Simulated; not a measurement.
# H_C (+3) in a 54-atom cell of SiC (F-43m), part 2 of 2

One charge state (+3) of a hydrogen on a lattice site in SiC (F-43m), run in a cell of 54 host atoms with 1 C taken out and 1 H put in.

Plane-wave PAW DFT, r2SCAN and PBEsol; relaxation and single points of a defect supercell at fixed charge in a uniform background.

So far: The starting structure; Relaxing the atoms, r2SCAN.

## Step 3: Single point

Level of this step: plane-wave PAW DFT, r2SCAN; single point of a charged defect supercell on the structure relaxed with r2SCAN; PAW set soft_1.

This run also reports how far each state near the gap is spread.

Input file qp3.point/input.yaml:

```yaml
crystal:
  checkpoint: "../qp3.relax.run"
  host: checkpoint
total_charge: 3
basis:
  ecutwfc: 500
  xc_grid: 2
hamiltonian:
  xc: r2scan
  pseudopotentials: { kind: paw, paw: { folder: soft_1 } }
kpoints:
  mp_grid: { grid: [2, 2, 2], shift: [0.5, 0.5, 0.5] }
scf:
  occupations: { method: fixed }
  max_iter: 100
output:
  forces: true
  eigenvalues: true
  charged_corrections:
    epsilon: 7.06
    static_epsilon: 10.43
    defect_position: [0.416667, 0.416667, 0.416667]
  eigenstates: { localisation: true }
  populations: true
checkpoint:
  read: "../qp3.relax.run"
  write: "../qp3.point.run"
  compress: false
  write_wavefunctions: false
  write_every: 100000
```

Launch:

```sh
$ dft run input.yaml --threads 4 --pin off --max-ram 7536MiB --backend cpu --events-out ev --progress --plain --runs-dir out
```

Numbers of over 12 decimals in the logs are rounded to 6 here.

The log of the run:

```text
[...]
crystal.checkpoint: the structure is that of <dir>, a `relax` run, at its step 11: its result, under r2scan at a charge of 3 e; 54 atoms read, 0 with a starting moment; crystal.structure_sha256 for this input is
[...]
Crystal: 54 atoms, lattice volume = 558.142 Å³
Basis set: ecut = 500 eV, 14163 PW (Γ), exchange–correlation on 144×144×144 points (8 copies of the dense FFT grid, shifted against one another)
Bands: 159, of which v1, the nominal top of the filled ones, is band 105 counted from 1 (104 counted from 0)
Symmetry: 1 space group operations
[...]
k-points: 4 of 8 (time reversal used)
[...]
SCF iter   1: F=—  HF=-23857.155511 eV  |F-HF|=—  |Δ(HF+E_count)|=         —  Δρ=1.32e-6  dr2=9.86e-9  dr2_τ=1.08e-10  ethr=1.49e-11  ⟨swp⟩=3.0  Hψ=1474  notcnv=0
[...]
SCF iter   2: F=-23857.155511 eV  HF=-23857.155511 eV  |F-HF|=3.77e-9  |Δ(HF+E_count)|=   5.48e-9  Δρ=8.81e-7  dr2=4.52e-9  dr2_τ=4.17e-11  ethr=4.70e-12  ⟨swp⟩=3.0  Hψ=1136  notcnv=0
SCF 1 converged in 2 iterations: F = -23857.155511 eV  dr2 = 4.52e-9
[...]
SCF converged after 2 iterations
Free energy (F): -23857.155511 eV
[...]
Internal energy: -23857.155511 eV  (E = F + TS)
E sigma→0 (E₀):  -23857.155511 eV
Fermi energy:    9.055068 eV
[...]
--- Forces (eV/Å), atoms counted from 1 ---
  atom   1  Si     0.00069704     0.00509280    -0.00296413
  atom   2  C     -0.00252254    -0.00078815    -0.00063986
  [... 7 atoms left out ...]
  atom  10  C      0.00750527     0.00170725    -0.00184312
  [... 5 atoms left out ...]
  atom  16  C      0.00549990    -0.00059111     0.00058217
  [... 9 atoms left out ...]
  atom  26  C     -0.00407731    -0.00113248     0.01085796
  atom  27  Si     0.00953420     0.00580146     0.00944358
  atom  28  H     -0.00942747    -0.00993285    -0.00534574
  atom  29  Si     0.00051969    -0.00199284    -0.00573740
  [... 2 atoms left out ...]
  atom  32  C     -0.00436620    -0.00066042     0.00419631
  atom  33  Si    -0.00151927    -0.00486953    -0.00167641
  atom  34  C      0.00757791     0.00207846     0.00633799
  [... 10 atoms left out ...]
  atom  45  Si    -0.00230352    -0.00349622    -0.00271280
  [... 9 atoms left out ...]
  max |Σ_I F_I| component: 4.86e-3 eV/Å
--- Charged-cell corrections in eV (Makov–Payne, q = +3.000 e, ε = 7.060 of the electrons, 10.430 with the ions) ---
[...]
E_corr1          = +3.219717  (monopole, q²α_M/2εL)
  F Makov-Payne    = n/a  (the rows are of the electrons' constant alone; dft place-levels tells what screens the charge)
[...]
--- Band table (eV) ---
[...]
[... further k-points left out ...]
--- Löwdin populations: 54 sites ---
  site symbol       q [e]
     0     Si      2.9069
     1      C      4.9466
  [... 7 atoms left out ...]
     9      C      4.9246
  [... 5 atoms left out ...]
    15      C      4.9255
  [... 9 atoms left out ...]
    25      C      4.9245
    26     Si      2.9565
    27      H      1.1556
    28     Si      2.8942
  [... 2 atoms left out ...]
    31      C      4.9255
    32     Si      2.8933
    33      C      4.9235
  [... 10 atoms left out ...]
    44     Si      2.8932
  [... 9 atoms left out ...]
  spilling = 0.009961 (of n_electrons = 210.000000)
```

Wall time 15 s (4 threads of Intel Xeon Platinum 8259CL at 2.50GHz (Skylake/Cascade Lake), shared host); peak memory 2.4 GiB; 55 s of CPU time.

From eigenstates.tsv, first k-point; energies on the run's zero. The participation number counts the atoms that a state is spread over, of 54; bands count from 0.

| spin | band | energy (eV) | occupation | participation | largest share on | share |
| --- | --- | --- | --- | --- | --- | --- |
| both | 99 | 8.378 | 2.00 | 38.3 | C32 | 0.04 |
| both | 100 | 8.468 | 2.00 | 30.3 | C54 | 0.06 |
| both | 101 | 8.536 | 2.00 | 36.6 | C50 | 0.05 |
| both | 102 | 8.537 | 2.00 | 36.6 | C18 | 0.05 |
| both | 103 | 9.054 | 2.00 | 30.5 | C52 | 0.05 |
| both | 104 | 9.055 | 2.00 | 30.5 | C38 | 0.05 |
| both | 105 | 11.028 | 0.00 | 13.6 | H28 | 0.17 |
| both | 106 | 11.749 | 0.00 | 20.9 | Si29 | 0.15 |
| both | 107 | 11.750 | 0.00 | 21.0 | Si33 | 0.12 |
| both | 108 | 11.991 | 0.00 | 39.2 | Si27 | 0.07 |
| both | 109 | 12.491 | 0.00 | 35.9 | Si29 | 0.08 |

Under r2SCAN at the first k-point of a 2×2×2 shifted mesh, the highest filled state is spread over 30 of 54 atoms, and the lowest empty one, 1.97 eV above it, is spread over 14 of 54 atoms.

Valence electrons by atom (Löwdin), nearest atoms first, with the excess over far atoms of the same element, which can also hold differences between inequivalent host sites (the log counts sites from 0):

| atom | distance from the centre (Å) | electrons | excess |
| --- | --- | --- | --- |
| H28 | 0.24 | 1.156 | - |
| Si27 | 2.04 | 2.957 | 0.050 |
| Si33 | 2.16 | 2.893 | -0.014 |
| Si29 | 2.17 | 2.894 | -0.013 |
| Si45 | 2.18 | 2.893 | -0.014 |
| C10 | 3.07 | 4.925 | -0.023 |
| C26 | 3.07 | 4.924 | -0.023 |
| C16 | 3.07 | 4.925 | -0.022 |

## Step 4: Single point on the relaxed structure, PBEsol

PBEsol on the same structure is run to see how far the result rests on the functional, though not on the errors that semilocal functionals share. This run also reports how far each state near the gap is spread.

Input file qp3.pbesol/input.yaml:

```yaml
crystal:
  checkpoint: "../qp3.relax.run"
  host: checkpoint
total_charge: 3
basis:
  ecutwfc: 420
  xc_grid: 2
hamiltonian:
  xc: pbesol
  pseudopotentials: { kind: paw, paw: { folder: soft_1 }, xc_functional: pbe }
kpoints:
  mp_grid: { grid: [2, 2, 2], shift: [0.5, 0.5, 0.5] }
scf:
  occupations: { method: fermi_dirac, width: 0.01 }
  max_iter: 100
output:
  forces: true
  eigenvalues: true
  charged_corrections:
    epsilon: 7.06
    static_epsilon: 10.43
    defect_position: [0.416667, 0.416667, 0.416667]
  eigenstates: { localisation: true }
  populations: true
checkpoint:
  write: "../qp3.pbesol.run"
  compress: false
  write_wavefunctions: false
  write_every: 100000
```

The log of the run:

```text
[...]
Crystal: 54 atoms, lattice volume = 558.142 Å³
Basis set: ecut = 420 eV, 10969 PW (Γ), exchange–correlation on 128×128×128 points (8 copies of the dense FFT grid, shifted against one another)
Bands: 159, of which v1, the nominal top of the filled ones, is band 105 counted from 1 (104 counted from 0)
Symmetry: 1 space group operations
[...]
k-points: 4 of 8 (time reversal used)
[...]
SCF iter   1: F=—  HF=-23295.920908 eV  |F-HF|=—  |Δ(HF+E_count)|=         —  Δρ=1.41e-1  dr2=1.41e2  ethr=3.10e-3  ⟨swp⟩=6.0  Hψ=2935  notcnv=0  defer=136
[...]
SCF iter   9: F=-23251.257936 eV  HF=-23251.257936 eV  |F-HF|=3.26e-8  |Δ(HF+E_count)|=  7.35e-10  Δρ=2.41e-6  dr2=4.61e-8  ethr=4.76e-11  ⟨swp⟩=18.2  Hψ=4762  notcnv=0
SCF 1 converged in 9 iterations: F = -23251.257936 eV  dr2 = 4.61e-8
[...]
SCF converged after 9 iterations
Free energy (F): -23251.257936 eV
[...]
[... 2 atoms left out ...]
  atom  32  C     -0.08452837    -0.03196086     0.03307488
  atom  33  Si    -0.06310941     0.06526928    -0.06315254
  atom  34  C      0.04653089     0.07674496     0.04539885
  [... 10 atoms left out ...]
  atom  45  Si     0.06774936    -0.06508257    -0.06399860
  [... 9 atoms left out ...]
  max |Σ_I F_I| component: 9.89e-6 eV/Å
[...]
E_corr1          = +3.219717  (monopole, q²α_M/2εL)
[...]
--- Band table (eV) ---
[...]
[... further k-points left out ...]
--- Löwdin populations: 54 sites ---
  site symbol       q [e]
     0     Si      2.9724
     1      C      4.8849
  [... 7 atoms left out ...]
     9      C      4.8633
  [... 5 atoms left out ...]
    15      C      4.8652
  [... 9 atoms left out ...]
    25      C      4.8632
    26     Si      3.0242
    27      H      1.1167
    28     Si      2.9581
  [... 2 atoms left out ...]
    31      C      4.8652
    32     Si      2.9572
    33      C      4.8631
  [... 10 atoms left out ...]
    44     Si      2.9570
  [... 9 atoms left out ...]
  spilling = 0.009349 (of n_electrons = 210.000000)
[key lines of the parts left out:]
Fermi energy:    9.872689 eV
```

Wall time 23 s (4 threads); peak memory 1.9 GiB; 81 s of CPU time.

Under PBEsol at a 2×2×2 shifted mesh the largest force component on this structure is 0.09 eV/Å.

Under PBEsol at the first k-point of a 2×2×2 shifted mesh, the highest filled state is spread over 30 of 54 atoms, and the lowest empty one, 1.66 eV above it, is spread over 14 of 54 atoms.

From the caveats of place-levels on the r2SCAN run of this state at a 2×2×2 shifted mesh, each cut to its opening words:

- charge +3: it parts from the run at its places by a charge that spreads by about 1.8 Å along one vector (1.3 Å or more is wide), by its potential at epsilon 7.06, taken [...]
- charge +3: its alignment with the host at atomic sites is doubtful: the mean over the far sites moves by -0.3896 eV from their farther parts to their nearer, more than [...]

## Step 5: Outcome

| Quantity | Value |
| --- | --- |
| charge | +3 |
| total moment | none, the run has no spin polarisation |
| energy gained in the first finished relaxation of this state as set up | 4.17 eV, from the randomly displaced start |
| largest displacement from the ideal sites (r2SCAN) | 0.28 Å |
| neighbours of H28 (r2SCAN) | Si 1.81, Si 2.25, Si 2.26, Si 2.26, C 2.88, C 2.88, C 2.88 Å |
| move of H28 off its site | 0.24 Å |
| highest filled state at the first k-point (r2SCAN, 2×2×2 shifted mesh) | spread over 30 of 54 atoms |
| lowest empty state at the first k-point (r2SCAN, 2×2×2 shifted mesh) | 1.97 eV above it, spread over 14 of 54 atoms |
| highest filled state at the first k-point (PBEsol, 2×2×2 shifted mesh) | spread over 30 of 54 atoms |
| lowest empty state at the first k-point (PBEsol, 2×2×2 shifted mesh) | 1.66 eV above it, spread over 14 of 54 atoms |

In words: At charge +3 the cell relaxes by 4.17 eV from its start (a figure that depends in part on that start) in its first finished relaxation; after the last one (r2SCAN) atoms stand up to 0.28 Å from the ideal sites; at the first k-point (r2SCAN, 2×2×2 shifted mesh) the highest filled state is spread over 30 of 54 atoms and the lowest empty one lies 1.97 eV above it. place-levels (r2SCAN) holds charge +3 at 0 μB, and puts (+4/+3) at -0.02 eV (with band filling) and (+3/+2) at 0.38 eV above the valence top, with a gap of 1.71 eV. The energy fell by 4.173 eV from the randomly displaced start; against the sites as typed, Si45 ends farthest off, by 0.28 Å, once the mean shift is taken out. Against a neutral run at the same places, place-levels reads the difference in charge as wide (1.77 Å where it is widest against the cell, wide from 1.31 Å); the carrier so read can be that of either run. Keep in mind (r2SCAN results): r2SCAN makes the gap too small and tends to spread out bound carriers.

[Logs are printed without paths, hosts, clocks, repeated set-up lines and the standing remarks that a program may print on its own settings, such as how far it seeks lower states.]

[Hosts, paths, dates, database ids (printed as entryN), source tags and the programs' standing remarks are cut or masked in the printed files.]

[A defect's name tells the site on which it was built; relaxed atoms can leave that site.]

[For some hosts the program warned that the k-mesh of the response run may be too coarse for force constants and the static dielectric constant; such warnings are not shown here.]
